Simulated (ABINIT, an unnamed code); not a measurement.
# Sn (I4_1/amd): phonons and their coupling to the electrons, part 4 of 6

Wanted: the coupling constant λ of Sn (I4_1/amd) at ambient pressure.

ABINIT 10.8.3; DFT PBE, scalar-relativistic, plane waves, PseudoDojo norm-conserving pseudopotentials.

So far. Step 7 (Dispersion): All branches are real along the path. Step 8 (Sums over the zone): At 300 K the heat capacity has reached 99 % of the Dulong-Petit value. The relaxed cell has a = 5.977, c = 3.190 Å (conventional setting).

## Step 10: Coupling on the Fermi surface

The double-delta sum over the Fermi surface is done by tetrahedra, which need no width.

Contents of eph.abi:

```
# electron-phonon driver
optdriver 7
eph_task 1
getwfk_filepath "nscfo_WFK"
getddb_filepath "all_DDB"
getdvdb_filepath "all_DVDB"
ddb_ngqpt 2 2 2
eph_intmeth 2
eph_fsewin 0.15
symdynmat 0
dipdip 0
dipquad 0
quadquad 0
ph_ngqpt 12 12 12
ph_nqshift 1
ph_qshift 0.0 0.0 0.0
ph_intmeth 1
ph_smear 3.0 meV
ph_ndivsm 8
ph_nqpath 5
ph_qpath 
    0.0 0.0 0.0
    0.0 0.0 0.5
    -0.5 0.5 0.5
    0.0 0.0 0.0
    0.32122599 0.32122599 -0.32122599
prtphdos 0

# basis, mesh and filling
ecut 32.0
ngkpt 20 20 20
nshiftk 1
shiftk 0.0 0.0 0.0
istwfk *1
occopt 7
tsmear 0.01
nband 21
nstep 100
diemac 1000000.0
prtebands 0
prtgsr 0

# cell and atoms
acell 3*1.0 Angstrom
rprim 
    -2.988549811 2.988549811 1.595180133
    2.988549811 -2.988549811 1.595180133
    2.988549811 2.988549811 -1.595180133
ntypat 1
znucl 50
natom 2
typat 1 1
xred 
    0.75 0.25 0.5
    0.0 0.0 0.0
pp_dirpath "./pseudo"
pseudos "Sn.upf"
```

Launch:

```console
> mrgdv merge all_DVDB dfpt_gammao_POT1 dfpt_qo_DS1_POT1 dfpt_qo_DS1_POT2 dfpt_qo_DS2_POT1 dfpt_qo_DS2_POT3 dfpt_qo_DS3_POT1
> OMP_NUM_THREADS=1 mpirun -n 16 abinit eph.abi > eph.log
```

eph.abo, the main output file:

```text
[banners, grids, parts of the stress and lines that vanish by symmetry left out]
- input  file    -> eph.abi
- output file    -> eph.abo
- root for input  files -> ephi
- root for output files -> epho

 Symmetries : space group I4_1/a m d (#141); Bravais tI (body-center tetrag.)
================================================================================
 Values of the parameters that define the memory need of the present run
     intxc =       0    ionmov =       0      iscf =       7    lmnmax =       6
     lnmax =       6     mgfft =      45  mpssoang =       3    mqgrid =    3001
     natom =       2  nloc_mem =       1    nspden =       1   nspinor =       1
    nsppol =       1      nsym =      16    n1xccc =    2501    ntypat =       1
    occopt =       7   xclevel =       2
-    mband =          21        mffmem =           1         mkmem =          41
       mpw =        3370          nfft =       91125          nkpt =         641
================================================================================
================================================================================

--------------------------------------------------------------------------------
------------- Echo of variables that govern the present computation ------------
--------------------------------------------------------------------------------
-
- outvars: echo of selected default values
-   iomode0 =  0 , fftalg0 =312 , wfoptalg0 =  0
-
- outvars: echo of global parameters not present in the input file
-  max_nthreads =    1
-
 -outvars: echo values of preprocessed input variables --------
            acell      1.8897261259E+00  1.8897261259E+00  1.8897261259E+00 Bohr
              amu      1.18710000E+02
        ddb_ngqpt        2    2    2
           dipdip           0
          dipquad           0
             ecut      3.20000000E+01 Hartree
       eph_fsewin      1.50000000E-01 Hartree
-          fftalg         312
           istwfk        1    0    0    0    0    0    0    0    0    0
                         1    0    0    0    0    0    0    0    0    0
                         0    0    0    0    0    0    0    0    0    0
                         0    0    0    0    0    0    0    0    0    0
                         0    0    0    0    0    0    0    0    0    0
                       outvar_i_n : Printing only first  50 k-points.
              ixc     -101130
              kpt      0.00000000E+00  0.00000000E+00  0.00000000E+00
                       5.00000000E-02  0.00000000E+00  0.00000000E+00
                       1.00000000E-01  0.00000000E+00  0.00000000E+00
                       1.50000000E-01  0.00000000E+00  0.00000000E+00
                       [...]
                       outvar_i_n : Printing only first  50 k-points.
         kptrlatt       20    0    0      0   20    0      0    0   20
          kptrlen      1.20578143E+02
P           mkmem          41
            natom           2
            nband          21
            ngfft          45      45      45
             nkpt         641
            nstep         100
             nsym          16
           ntypat           1
              occ      2.000000  2.000000  2.000000  2.000000  2.000000  2.000000
                       2.000000  2.000000  2.000000  2.000000  2.000000  2.000000
                       2.000000  2.000000  0.000000  0.000000  0.000000  0.000000
                       0.000000  0.000000  0.000000
                       [...]
                       prtocc : prtvol=0, do not print more k-points.
           occopt           7
        optdriver           7
       ph_intmeth        1
        ph_ndivsm           8
         ph_ngqpt       12   12   12
        ph_nqpath           5
         ph_smear      1.10247967E-04 Hartree
        prtebands           0
           prtgsr           0
         prtphdos           0
         quadquad           0
            rprim     -2.9885498110E+00  2.9885498110E+00  1.5951801330E+00
                       2.9885498110E+00 -2.9885498110E+00  1.5951801330E+00
                       2.9885498110E+00  2.9885498110E+00 -1.5951801330E+00
          spgroup         141
        symdynmat        0
           symrel      1  0  0   0  1  0   0  0  1      -1  0  0   0 -1  0   0  0 -1
                       0  0  1  -1 -1 -1   1  0  0       0  0 -1   1  1  1  -1  0  0
                       0  1  0   1  0  0  -1 -1 -1       0 -1  0  -1  0  0   1  1  1
                      -1 -1 -1   0  0  1   0  1  0       1  1  1   0  0 -1   0 -1  0
                       [...]
            tnons      0.0000000  0.0000000  0.0000000    -0.2500000  0.2500000  0.5000000
                      -0.2500000  0.2500000  0.5000000     0.0000000  0.0000000  0.0000000
                       0.0000000  0.0000000  0.0000000    -0.2500000  0.2500000  0.5000000
                      -0.2500000  0.2500000  0.5000000     0.0000000  0.0000000  0.0000000
                       [...]
            typat      1  1
              wtk        0.00013    0.00100    0.00100    0.00100    0.00100    0.00100
                         0.00100    0.00100    0.00100    0.00100    0.00050    0.00100
                         0.00200    0.00200    0.00200    0.00200    0.00200    0.00200
                         0.00200    0.00200    0.00200    0.00200    0.00200    0.00200
                       [...]
                       outvars : Printing only first  50 k-points.
           xangst      0.0000000000E+00  2.9885498110E+00  7.9759006650E-01
                       0.0000000000E+00  0.0000000000E+00  0.0000000000E+00
            xcart      0.0000000000E+00  5.6475406564E+00  1.5072267864E+00
                       0.0000000000E+00  0.0000000000E+00  0.0000000000E+00
             xred      7.5000000000E-01  2.5000000000E-01  5.0000000000E-01
                       0.0000000000E+00  0.0000000000E+00  0.0000000000E+00
            znucl       50.00000

================================================================================

 chkinp: Checking input parameters for consistency.

================================================================================
== DATASET  1 ==================================================================
-   mpi_nproc: 16, omp_nthreads: 1 (-1 if OMP is not activated)

--- !DatasetInfo
iteration_state: {dtset: 1, }
dimensions: {natom: 2, nkpt: 641, mband: 21, nsppol: 1, nspinor: 1, nspden: 1, mpw: 3370, }
cutoff_energies: {ecut:  32.0, pawecutdg:  -1.0, }
electrons: {nelect:   2.80000000E+01, charge:   0.00000000E+00, occopt:   7.00000000E+00, tsmear:   1.00000000E-02, }
meta: {optdriver: 7, eph_task: 1, }
...

 mkfilename: getwfk from: nscfo_WFK

 mkfilename: getddb from: all_DDB

 mkfilename: getdvdb from: all_DVDB

- Reading GS states from WFK file: nscfo_WFK
- Reading DDB from file: all_DDB
- Reading DVDB from file: all_DVDB

  ==== Info on the Cryst% object ====
 Real(R)+Recip(G) space primitive vectors, cartesian coordinates (Bohr,Bohr^-1):
 R(1)= -5.6475407  5.6475407  3.0144536  G(1)=  0.0000000  0.0885341  0.1658675
 R(2)=  5.6475407 -5.6475407  3.0144536  G(2)=  0.0885341  0.0000000  0.1658675
 R(3)=  5.6475407  5.6475407 -3.0144536  G(3)=  0.0885341  0.0885341  0.0000000
 Unit cell volume ucvol=  3.8458056E+02 bohr^3
 Angles (23,13,12)=  9.71628357E+01  9.71628357E+01  1.38644168E+02 degrees
 Time-reversal symmetry is present
 Reduced atomic positions [iatom, xred, symbol]:
    1)    0.7500000  0.2500000  0.5000000  Sn
    2)    0.0000000  0.0000000  0.0000000  Sn

 DDB file with 4 blocks has been read.
- Cannot find dielectric tensor and Born effective charges in DDB file: all_DDB
 Values initialized with zeros.
- Cannot find quadrupole tensor in DDB file: all_DDB
 Values initialized with zeros.
       Homogeneous q point set in the B.Z.
 Grid q points  :        8
  1)   0.00000000E+00  0.00000000E+00  0.00000000E+00
  2)   5.00000000E-01  0.00000000E+00  0.00000000E+00
  3)   0.00000000E+00  5.00000000E-01  0.00000000E+00
  4)   5.00000000E-01  5.00000000E-01  0.00000000E+00
  5)   0.00000000E+00  0.00000000E+00  5.00000000E-01
  6)   5.00000000E-01  0.00000000E+00  5.00000000E-01
  7)   0.00000000E+00  5.00000000E-01  5.00000000E-01
  8)   5.00000000E-01  5.00000000E-01  5.00000000E-01

 The interatomic forces have been obtained

--- Pseudopotential description ------------------------------------------------
- pspini: atom type   1  psp file is ./pseudo/Sn.upf

   1.82845397E+03                                ecore*ucvol(ha*bohr**3)
--------------------------------------------------------------------------------

 Linear tetrahedron method.
 Mesh step:  10.0 (meV) with npts: 3781
 From emin: -17.5 to emax:  20.3 (eV)
 Number of k-points in the IBZ: 641
 Fermi level:   5.68121389E+00 (eV)
 Total electron DOS at Fermi level in states/eV:   1.00192908E+00
 Total number of electrons at eF:   28.0

- Writing electron DOS to file: epho_EDOS

 ==== Fermi surface info ====
 FS integration done with tetrahedron method
 Total number of k-points in the full mesh: 8000
 For spin: 1
    Number of BZ k-points close to the Fermi surface: 7987 [ 99.8 %]
    Maximum number of bands crossing the Fermi level: 7
    min band: 12
    Max band: 18

 q-point =    0.000000E+00    0.000000E+00    0.000000E+00
 Mode number    Frequency (Ha)  Linewidth (Ha)  Lambda(q,n)
    1        0.000000E+00    0.000000E+00    0.000000E+00
    2        0.000000E+00    0.000000E+00    0.000000E+00
    3        0.000000E+00    0.000000E+00    0.000000E+00
    4        1.843558E-04    6.063783E-06    2.083016E+00
    5        5.304408E-04    8.165528E-06    3.388231E-01
    6        5.304408E-04    8.165538E-06    3.388235E-01

 q-point =    5.000000E-01    0.000000E+00    0.000000E+00
 Mode number    Frequency (Ha)  Linewidth (Ha)  Lambda(q,n)
    1        1.457507E-04    3.147421E-07    1.729801E-01
    2        3.119766E-04    1.313728E-06    1.575883E-01
    3        3.250579E-04    1.446577E-06    1.598390E-01
    4        4.699972E-04    2.488309E-06    1.315153E-01
    5        5.060810E-04    9.839136E-07    4.485175E-02
    6        5.274292E-04    1.556510E-06    6.532599E-02

 q-point =    5.000000E-01    5.000000E-01    0.000000E+00
 Mode number    Frequency (Ha)  Linewidth (Ha)  Lambda(q,n)
    1        1.270861E-04    2.073903E-07    1.499184E-01
    2        1.270861E-04    2.051496E-07    1.482986E-01
[...]
6        4.505349E-04    1.645720E-06    9.465893E-02

 q-point =    5.000000E-01    5.000000E-01    5.000000E-01
 Mode number    Frequency (Ha)  Linewidth (Ha)  Lambda(q,n)
    1        9.254337E-05    1.807661E-07    2.464274E-01
    2        9.254337E-05    1.894095E-07    2.582104E-01
    3        1.751823E-04    1.383064E-06    5.261678E-01
    4        1.751823E-04    1.385301E-06    5.270188E-01
    5        5.832871E-04    1.084154E-05    3.720393E-01
    6        5.832871E-04    1.177292E-05    4.040006E-01

 lambda=   1.1424

== END DATASET(S) ==============================================================
================================================================================

 -outvars: echo values of variables after computation
            acell      1.8897261259E+00  1.8897261259E+00  1.8897261259E+00 Bohr
           etotal      0.0000000000E+00
            fcart      0.0000000000E+00  0.0000000000E+00  0.0000000000E+00
           strten      0.0000000000E+00  0.0000000000E+00  0.0000000000E+00
================================================================================
```

Read from the output:

| Quantity | Value |
| --- | --- |
| electron-phonon coupling constant | 1.142 |
| density of states at the Fermi level | 1.002 states/eV/cell |
| logarithmic mean frequency weighted by the coupling | 80.2 K |

Couplings of single modes at the solved wavevectors; frequencies and widths converted from Hartree. Mode couplings:

| q (fractions) | mode | frequency (cm⁻¹) | lambda | linewidth (GHz) |
| --- | --- | --- | --- | --- |
| 0 0 0 | 4 | 40.5 | 2.083 | 39.9 |
| 0 0 0 | 5 | 116.4 | 0.3388 | 53.73 |
| 0 0 0 | 6 | 116.4 | 0.3388 | 53.73 |
| 0.5 0 0 | 1 | 32 | 0.173 | 2.07 |
| 0.5 0 0 | 2 | 68.5 | 0.1576 | 8.64 |
| 0.5 0 0 | 3 | 71.3 | 0.1598 | 9.52 |
| 0.5 0 0 | 4 | 103.2 | 0.1315 | 16.37 |
| 0.5 0 0 | 5 | 111.1 | 0.0449 | 6.47 |
| 0.5 0 0 | 6 | 115.8 | 0.0653 | 10.24 |
| 0.5 0.5 0 | 1 | 27.9 | 0.1499 | 1.36 |
| 0.5 0.5 0 | 2 | 27.9 | 0.1483 | 1.35 |
| 0.5 0.5 0 | 3 | 94.7 | 0.0337 | 3.54 |
| 0.5 0.5 0 | 4 | 94.7 | 0.0358 | 3.76 |
| 0.5 0.5 0 | 5 | 98.9 | 0.096 | 10.98 |
| 0.5 0.5 0 | 6 | 98.9 | 0.0947 | 10.83 |
| 0.5 0.5 0.5 | 1 | 20.3 | 0.2464 | 1.19 |
| 0.5 0.5 0.5 | 2 | 20.3 | 0.2582 | 1.25 |
| 0.5 0.5 0.5 | 3 | 38.4 | 0.5262 | 9.1 |
| 0.5 0.5 0.5 | 4 | 38.4 | 0.527 | 9.11 |
| 0.5 0.5 0.5 | 5 | 128 | 0.372 | 71.33 |
| 0.5 0.5 0.5 | 6 | 128 | 0.404 | 77.46 |

The run also writes an interpolated α²F; it is smeared by 3 meV, which distorts soft spectra, and is not used here.

λ sums to 1.1 on the q mesh, where the acoustic modes at Γ count as zero; the strongest single coupling, 2.1, is that of mode 4 at q = (0 0 0) (the Gaussian sums give totals of 0.98 and 0.91).

(Continued in part 5 of 6.)

[Host names and launcher messages were left out of these logs when they were recorded.]

[Logs are printed without paths, hosts, clocks, repeated set-up lines and the standing remarks that a program may print on its own settings, such as how far it seeks lower states.]

[Hosts, paths, dates, database ids (printed as entryN), source tags and the programs' standing remarks are cut or masked in the printed files.]
